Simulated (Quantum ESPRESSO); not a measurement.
# PtSe2 (Sudovikovite): potentials for phonons, part 2 of 3

Wanted: the same phonon run on PtSe2 (Sudovikovite) at several levels.

Quantum ESPRESSO 7.5; DFT LDA, scalar-relativistic, plane waves, JTH PAW pseudopotentials.

So far. Step 2 (A probe with smearing): No gap opens on this mesh, so smearing is kept; the start stands at -0.17 GPa. Step 4 (Self-consistent run for the response): The cell stands at -0.04 GPa, close enough for phonons. The relaxed cell has a = 3.744, c = 4.752 Å (conventional setting).

The database entry behind the starting cell has ideal inner coordinates that were not refined, so it need not match the best structure at ambient conditions.

### Step 5. Zone-centre response

At q = 0 one unit cell holds all displacements; symmetry groups them into irreducible representations that are solved one by one. With smeared occupations no response to a homogeneous field can be asked.

Contents of ph.in:

```
phonons
&inputph
   prefix = 'x'
   outdir = './tmp'
   fildyn = 'g.dyn'
   tr2_ph = 1.0d-18
   alpha_mix(1) = 0.4
   nmix_ph = 8
/
0.000000000000 0.000000000000 0.000000000000
```

Run with:

```
$ OMP_NUM_THREADS=1 mpirun -n 4 ph.x -nk 4 -in ph.in > ph.out
```

Log:

```text
[banners, grids, parts of the stress and lines that vanish by symmetry left out]
[banner, memory and clock lines left out]
Program PHONON v.7.5

     ./tmp/x.save/

     file Pt.upf: wavefunction(s)  6S 0S 6P 0P 5D 0D renormalized
     file Se.upf: wavefunction(s)  0S 4P 0P renormalized

     IMPORTANT: XC functional enforced from input :
     Exchange-correlation= PW
                           (   1   4   0   0   0   0   0)
     Any further DFT definition will be discarded
     Please, verify this is what you really want

     G-vector sticks info

     Check: negative core charge=   -0.000010

     negative rho (up, down):  4.631E-04 0.000E+00
     Reading collected, re-writing distributed wavefunctions in ./tmp/

     Number and degeneracy of irreps per q-point
       N         xq(1)         xq(2)         xq(3)   N irreps
       1   0.000000000   0.000000000   0.000000000       6
        1   2   1   1   2   2

     Calculation of q =    0.0000000   0.0000000   0.0000000

     phonons

     bravais-lattice index     =            4
     lattice parameter (alat)  =       7.0753  a.u.
     unit-cell volume          =     389.3250 (a.u.)^3
     number of atoms/cell      =            3
     number of atomic types    =            2
     kinetic-energy cut-off    =      40.0000  Ry
     charge density cut-off    =     200.0000  Ry
     convergence threshold     =      1.0E-18
     beta                      =       0.4000
     number of iterations used =            8
     Exchange-correlation= PW
                           (   1   4   0   0   0   0   0)

     celldm(1)=    7.07526  celldm(2)=    0.00000  celldm(3)=    1.26927
     celldm(4)=    0.00000  celldm(5)=    0.00000  celldm(6)=    0.00000

     crystal axes: (cart. coord. in units of alat)
               a(1) = (  1.0000  0.0000  0.0000 )
               a(2) = ( -0.5000  0.8660  0.0000 )
               a(3) = (  0.0000  0.0000  1.2693 )

     reciprocal axes: (cart. coord. in units 2 pi/alat)
               b(1) = (  1.0000  0.5774 -0.0000 )
               b(2) = (  0.0000  1.1547  0.0000 )
               b(3) = (  0.0000 -0.0000  0.7879 )

     Atoms inside the unit cell:

     Cartesian axes

     site n.  atom      mass           positions (alat units)
        1  Pt    195.0840   tau(    1) = (    0.00000    0.00000    0.00000  )
        2  Se     78.9710   tau(    2) = (   -0.00000    0.57735    0.33729  )
        3  Se     78.9710   tau(    3) = (    0.50000    0.28868    0.93198  )

     Computing dynamical matrix for
                    q = (   0.0000000   0.0000000   0.0000000 )

     13 Sym.Ops. (with q -> -q+G )

     G cutoff =  253.6032  (  18581 G-vectors)     FFT grid: ( 32, 32, 45)
     G cutoff =  202.8825  (  13303 G-vectors)  smooth grid: ( 30, 30, 40)

     number of k points=   131  Marzari-Vanderbilt smearing, width (Ry)=  0.0200

     PseudoPot. # 1 for Pt read from file:
     ./pseudo/Pt.upf
     Pseudo is Projector augmented-wave + core cor, Zval = 10.0
     Shape of augmentation charge: SINC**2
     Using radial grid of 1126 points,  6 beta functions with:
                l(1) =   0
                l(2) =   0
                l(3) =   1
                l(4) =   1
                l(5) =   2
                l(6) =   2
     Q(r) pseudized with 0 coefficients

     PseudoPot. # 2 for Se read from file:
     ./pseudo/Se.upf
     Pseudo is Projector augmented-wave + core cor, Zval =  6.0
     Shape of augmentation charge: BESSEL
     Using radial grid of 1059 points,  4 beta functions with:
                l(1) =   0
                l(2) =   0
                l(3) =   1
                l(4) =   1
     Q(r) pseudized with 0 coefficients

     Mode symmetry, D_3d (-3m)  point group:

     Atomic displacements:
     There are    6 irreducible representations

     Representation     1      1 modes -  To be done

     Representation     2      2 modes -  To be done

     Representation     3      1 modes -  To be done

     Representation     4      1 modes -  To be done

     Representation     5      2 modes -  To be done

     Representation     6      2 modes -  To be done

     Alpha used in Ewald sum =   1.9000

     negative rho (up, down):  4.631E-04 0.000E+00

     Representation #   1 mode #   1

     Self-consistent Calculation

     Pert. #  1: Fermi energy shift (Ry) =    -8.0893E-02    -4.8468E-27

      iter #   1   av.it.:   8.2
      thresh= 1.000E-02 alpha_mix =  0.400 |ddv_scf|^2 =  1.822E-05

     Pert. #  1: Fermi energy shift (Ry) =     1.8480E-01     2.5849E-26

      iter #   2   av.it.:  13.8
      thresh= 4.269E-04 alpha_mix =  0.400 |ddv_scf|^2 =  6.982E-06

     Pert. #  1: Fermi energy shift (Ry) =     6.3356E-03    -1.6156E-27

      iter #   3   av.it.:  13.8
      thresh= 2.642E-04 alpha_mix =  0.400 |ddv_scf|^2 =  7.419E-07

     Pert. #  1: Fermi energy shift (Ry) =     4.4259E-02     4.8468E-27

      iter #   4   av.it.:  13.2
      thresh= 8.614E-05 alpha_mix =  0.400 |ddv_scf|^2 =  6.680E-09

     Pert. #  1: Fermi energy shift (Ry) =     4.3512E-02     4.8468E-27

      iter #   5   av.it.:  13.9
      thresh= 8.173E-06 alpha_mix =  0.400 |ddv_scf|^2 =  1.351E-10

     Pert. #  1: Fermi energy shift (Ry) =     4.2679E-02     4.8468E-27

      iter #   6   av.it.:  12.4
      thresh= 1.162E-06 alpha_mix =  0.400 |ddv_scf|^2 =  2.546E-11

     Pert. #  1: Fermi energy shift (Ry) =     4.2122E-02     4.8468E-27

      iter #   7   av.it.:  13.4
      thresh= 5.046E-07 alpha_mix =  0.400 |ddv_scf|^2 =  2.542E-13

     Pert. #  1: Fermi energy shift (Ry) =     4.2121E-02     4.8468E-27

      iter #   8   av.it.:  13.8
      thresh= 5.042E-08 alpha_mix =  0.400 |ddv_scf|^2 =  3.446E-14

     Pert. #  1: Fermi energy shift (Ry) =     4.2124E-02     4.8468E-27

      iter #   9   av.it.:  12.2
      thresh= 1.856E-08 alpha_mix =  0.400 |ddv_scf|^2 =  4.213E-15

     Pert. #  1: Fermi energy shift (Ry) =     4.2126E-02     4.8468E-27

      iter #  10   av.it.:  13.2
      thresh= 6.491E-09 alpha_mix =  0.400 |ddv_scf|^2 =  3.724E-17

     Pert. #  1: Fermi energy shift (Ry) =     4.2126E-02     4.8468E-27

      iter #  11   av.it.:  13.0
      thresh= 6.102E-10 alpha_mix =  0.400 |ddv_scf|^2 =  6.158E-19

     End of self-consistent calculation

     Convergence has been achieved

     Representation #   2 modes #   2   3

     Self-consistent Calculation
      iter #   1   av.it.:   7.3
      thresh= 1.000E-02 alpha_mix =  0.400 |ddv_scf|^2 =  1.922E-07
      iter #   2   av.it.:  13.9
      thresh= 4.384E-05 alpha_mix =  0.400 |ddv_scf|^2 =  2.375E-08
      iter #   3   av.it.:  14.5
      thresh= 1.541E-05 alpha_mix =  0.400 |ddv_scf|^2 =  1.269E-09
[...]
End of self-consistent calculation

     Convergence has been achieved

     Representation #   3 mode #   4

     Self-consistent Calculation
[...]
End of self-consistent calculation

     Convergence has been achieved

     Representation #   4 mode #   5

     Self-consistent Calculation
[...]
End of self-consistent calculation

     Convergence has been achieved

     Representation #   5 modes #   6   7

     Self-consistent Calculation
[...]
End of self-consistent calculation

     Convergence has been achieved

     Representation #   6 modes #   8   9

     Self-consistent Calculation
[...]
iter #   4   av.it.:  14.8
      thresh= 3.047E-06 alpha_mix =  0.400 |ddv_scf|^2 =  2.430E-11
      iter #   5   av.it.:  14.1
      thresh= 4.930E-07 alpha_mix =  0.400 |ddv_scf|^2 =  1.247E-12
      iter #   6   av.it.:  13.9
      thresh= 1.117E-07 alpha_mix =  0.400 |ddv_scf|^2 =  1.595E-13
      iter #   7   av.it.:  14.2
      thresh= 3.994E-08 alpha_mix =  0.400 |ddv_scf|^2 =  4.037E-15
      iter #   8   av.it.:  14.2
      thresh= 6.354E-09 alpha_mix =  0.400 |ddv_scf|^2 =  1.917E-17
      iter #   9   av.it.:  13.9
      thresh= 4.378E-10 alpha_mix =  0.400 |ddv_scf|^2 =  3.411E-18
      iter #  10   av.it.:  15.0
      thresh= 1.847E-10 alpha_mix =  0.400 |ddv_scf|^2 =  2.640E-20

     End of self-consistent calculation

     Convergence has been achieved

     Number of q in the star =    1
     List of q in the star:
          1   0.000000000   0.000000000   0.000000000

     Diagonalizing the dynamical matrix

     q = (    0.000000000   0.000000000   0.000000000 )

 **************************************************************************
     freq (    1) =      -0.037652 [THz] =      -1.255946 [cm-1]
     freq (    2) =       0.036152 [THz] =       1.205889 [cm-1]
     freq (    3) =       0.036152 [THz] =       1.205889 [cm-1]
     freq (    4) =       4.887625 [THz] =     163.033624 [cm-1]
     freq (    5) =       4.887625 [THz] =     163.033624 [cm-1]
     freq (    6) =       6.204187 [THz] =     206.949392 [cm-1]
     freq (    7) =       6.596427 [THz] =     220.033130 [cm-1]
     freq (    8) =       6.596427 [THz] =     220.033130 [cm-1]
     freq (    9) =       6.624589 [THz] =     220.972520 [cm-1]
 **************************************************************************

     Mode symmetry, D_3d (-3m)  point group:

     freq (   1-   1) =         -1.3  [cm-1]   --> A_2u L_2'       I
     freq (   2-   3) =          1.2  [cm-1]   --> E_u  L_3'       I
     freq (   4-   5) =        163.0  [cm-1]   --> E_g  L_3        R
     freq (   6-   6) =        206.9  [cm-1]   --> A_1g L_1        R
     freq (   7-   8) =        220.0  [cm-1]   --> E_u  L_3'       I
     freq (   9-   9) =        221.0  [cm-1]   --> A_2u L_2'       I
```

It took 7 min on 4 MPI ranks of Arm Neoverse V2, shared host.

This step gave:

| Item | Value |
| --- | --- |
| largest acoustic frequency at the zone centre before the sum rule | -1.26 cm⁻¹ |
| highest optical zone-centre mode (no LO-TO term) | 221.0 cm⁻¹ |
| lowest optical zone-centre mode | 163.0 cm⁻¹ |

The acoustic modes at Γ come out as far as 1.3 cm⁻¹ from zero, where they should vanish, a small numerical error.

### Step 6. Modes with the sum rule

A rigid shift of the crystal must cost nothing, but grids and finite bases break this; the acoustic sum rule is imposed before the matrix is diagonalised again.

Contents of dynmat.in:

```
&input
   fildyn = 'g.dyn'
   asr = 'crystal'
   fileig = 'dynmat.eig'
/
```

Run with:

```
$ dynmat.x -in dynmat.in > dynmat.out
```

Log:

```text
[banner, memory and clock lines left out]
Program DYNMAT v.7.5

     Reading Dynamical Matrix from file g.dyn
     ...Force constants read
     ...epsilon and Z* not read (not found on file)
     Acoustic Sum Rule: || Z*(ASR) - Z*(orig)|| =    0.000000E+00
     Acoustic Sum Rule: ||dyn(ASR) - dyn(orig)||=    3.252370E-05
     A direction for q was not specified:TO-LO splitting will be absent

     Polarizability (A^3 units)
     multiply by 1.000000 for Clausius-Mossotti correction
         0.000000    0.000000    0.000000
         0.000000    0.000000    0.000000
         0.000000    0.000000    0.000000

     IR activities are in (D/A)^2/amu units

# mode   [cm-1]    [THz]      IR
    1      0.00    0.0000    0.0000
    2      0.00    0.0000    0.0000
    3      0.00    0.0000    0.0000
    4    163.03    4.8876    0.0000
    5    163.03    4.8876    0.0000
    6    206.95    6.2042    0.0000
    7    220.03    6.5964    0.0000
    8    220.03    6.5964    0.0000
    9    220.98    6.6247    0.0000

[end of the log left out, with the tail of the file of modes that dynmat.x writes under the same name]
```

The job ended after 0.47 s (1 thread).

Unit eigenvectors of the mass-weighted matrix after the sum rule; no LO-TO term. The modes at Γ (shares of kinetic energy by element, %):

| mode | frequency (cm⁻¹) | Pt % | Se % |
| --- | --- | --- | --- |
| 1 | 0.0 | 55 | 45 |
| 2 | 0.0 | 55 | 45 |
| 3 | 0.0 | 55 | 45 |
| 4 | 163.0 | 0 | 100 |
| 5 | 163.0 | 0 | 100 |
| 6 | 207.0 | 0 | 100 |
| 7 | 220.0 | 45 | 55 |
| 8 | 220.0 | 45 | 55 |
| 9 | 221.0 | 45 | 55 |

Displacements in mode 4 (163.0 cm⁻¹), the largest set to 1:
```
Pt1  0.00  0.00  0.00
Se2 -0.05  1.00  0.00
Se3  0.05 -1.00  0.00
```

Displacements in mode 9 (221.0 cm⁻¹), the largest set to 1:
```
Pt1  0.00  0.00  0.81
Se2  0.00  0.00 -1.00
Se3  0.00  0.00 -1.00
```

The rule moves no optical mode by more than 0.1 cm⁻¹.

### Step 7. Relaxing the cell and atoms

The relaxation runs at a cutoff a fifth above that of the response, since stress converges more slowly with the basis than frequencies do. Forces and stress are brought to rest with tight thresholds.

Contents of relax.in:

```
&control
   calculation = 'vc-relax'
   prefix = 'x'
   outdir = './tmp'
   pseudo_dir = './pseudo'
   tprnfor = .true.
   tstress = .true.
   forc_conv_thr = 2.0d-05
   etot_conv_thr = 1.0d-07
   nstep = 40
/
&system
   ibrav = 4
   celldm(1) = 7.07525692
   celldm(3) = 1.26927281
   nat = 3
   ntyp = 2
   ecutwfc = 48
   ecutrho = 240.0
   occupations = 'smearing'
   smearing = 'mv'
   degauss = 0.02
/
&electrons
   conv_thr = 1.0d-11
   mixing_beta = 0.7
   electron_maxstep = 100
/
&ions
/
&cell
   press_conv_thr = 0.2
/
ATOMIC_SPECIES
 Pt    195.0840  Pt.upf
 Se     78.9710  Se.upf
ATOMIC_POSITIONS crystal
 Pt     0.000000000   0.000000000   0.000000000
 Se     0.333333333   0.666666667   0.265737820
 Se     0.666666667   0.333333333   0.734262180
K_POINTS automatic
 12 12 8 0 0 0
```

Run with:

```
$ OMP_NUM_THREADS=1 mpirun -n 4 pw.x -nk 4 -in relax.in > relax.out
```

Log:

```text
[banners, grids, parts of the stress and lines that vanish by symmetry left out]
[banner, memory and clock lines left out]
Program PWSCF v.7.5

[...]
kinetic-energy cutoff     =      48.0000  Ry
     charge density cutoff     =     240.0000  Ry
     scf convergence threshold =      1.0E-11
[...]
energy convergence thresh.=      1.0E-07
     force convergence thresh. =      2.0E-05
     press convergence thresh. =      2.0E-01
     Exchange-correlation= SLA PW NOGX NOGC
                           (   1   4   0   0   0   0   0)
[...]
12 Sym. Ops., with inversion, found
[...]
number of k points=   131  Marzari-Vanderbilt smearing, width (Ry)=  0.0200
[...]
End of self-consistent calculation
[...]
the Fermi energy is    10.4566 ev
!    total energy              =   -1092.76063056 Ry
[...]
number of k points=   131  Marzari-Vanderbilt smearing, width (Ry)=  0.0200
[...]
c_bands:  1 eigenvalues not converged
     c_bands:  1 eigenvalues not converged
     c_bands:  1 eigenvalues not converged
     c_bands:  2 eigenvalues not converged
[...]
c_bands:  1 eigenvalues not converged
     c_bands:  1 eigenvalues not converged
[...]
End of self-consistent calculation
[...]
the Fermi energy is    10.4566 ev
!    total energy              =   -1092.76063056 Ry
[...]
convergence has been achieved in  27 iterations
[...]
atom    1 type  1   force =     0.00000000   -0.00000000    0.00000000
     atom    2 type  2   force =     0.00000000    0.00000000    0.00000524
     atom    3 type  2   force =     0.00000000    0.00000000   -0.00000524
     Total force =     0.000007     Total SCF correction =     0.000000
[...]
total   stress  (Ry/bohr**3)                   (kbar)     P=        0.06
[...]
XML data file, charge density, pseudopotentials, collected wavefunctions
```

Run time: 68 s. Hardware: 4 MPI ranks.

Little changed from the start: no atom moved by 0.005 Å and no cell edge by 0.1 %.

Numbers from this step:

```yaml
pressure: 0.006333 GPa
```

### Step 8. Ground state

Perturbation theory inherits every error of the wavefunctions, so the threshold is set near the limit of the arithmetic. Smearing stays on, as the first look found no gap above 0.3 eV.

Contents of scf.in:

```
&control
   calculation = 'scf'
   prefix = 'x'
   outdir = './tmp'
   pseudo_dir = './pseudo'
   tprnfor = .true.
   tstress = .true.
/
&system
   ibrav = 4
   celldm(1) = 7.07525692
   celldm(3) = 1.26927281
   nat = 3
   ntyp = 2
   ecutwfc = 40.0
   ecutrho = 200.0
   occupations = 'smearing'
   smearing = 'mv'
   degauss = 0.02
/
&electrons
   conv_thr = 1.0d-12
   mixing_beta = 0.7
   electron_maxstep = 100
/
ATOMIC_SPECIES
 Pt    195.0840  Pt.upf
 Se     78.9710  Se.upf
ATOMIC_POSITIONS crystal
 Pt     0.000000000   0.000000000   0.000000000
 Se     0.333333333   0.666666667   0.265737820
 Se     0.666666667   0.333333333   0.734262180
K_POINTS automatic
 12 12 8 0 0 0
```

Run with:

```
$ OMP_NUM_THREADS=1 mpirun -n 4 pw.x -nk 4 -in scf.in > scf.out
```

Log:

```text
[banners, grids, parts of the stress and lines that vanish by symmetry left out]
[banner, memory and clock lines left out]
Program PWSCF v.7.5

[...]
kinetic-energy cutoff     =      40.0000  Ry
     charge density cutoff     =     200.0000  Ry
     scf convergence threshold =      1.0E-12
[...]
Exchange-correlation= SLA PW NOGX NOGC
                           (   1   4   0   0   0   0   0)
[...]
12 Sym. Ops., with inversion, found
[...]
number of k points=   131  Marzari-Vanderbilt smearing, width (Ry)=  0.0200
[...]
End of self-consistent calculation
[...]
the Fermi energy is    10.4569 ev
!    total energy              =   -1092.76050219 Ry
[...]
convergence has been achieved in  13 iterations
[...]
atom    1 type  1   force =     0.00000000   -0.00000000    0.00000000
     atom    2 type  2   force =    -0.00000000   -0.00000000    0.00002715
     atom    3 type  2   force =     0.00000000   -0.00000000   -0.00002715
     Total force =     0.000038     Total SCF correction =     0.000000
[...]
total   stress  (Ry/bohr**3)                   (kbar)     P=       -0.40
[...]
XML data file, charge density, pseudopotentials, collected wavefunctions
```

The job ended after 24 s (4 MPI ranks).

Read from the output:

```
pressure : -0.04 GPa
```

(Continued in part 3 of 3.)

[Host names and launcher messages were left out of these logs when they were recorded.]

[Logs are printed without paths, hosts, clocks, repeated set-up lines and the standing remarks that a program may print on its own settings, such as how far it seeks lower states.]

[Hosts, paths, dates, database ids (printed as entryN), source tags and the programs' standing remarks are cut or masked in the printed files.]
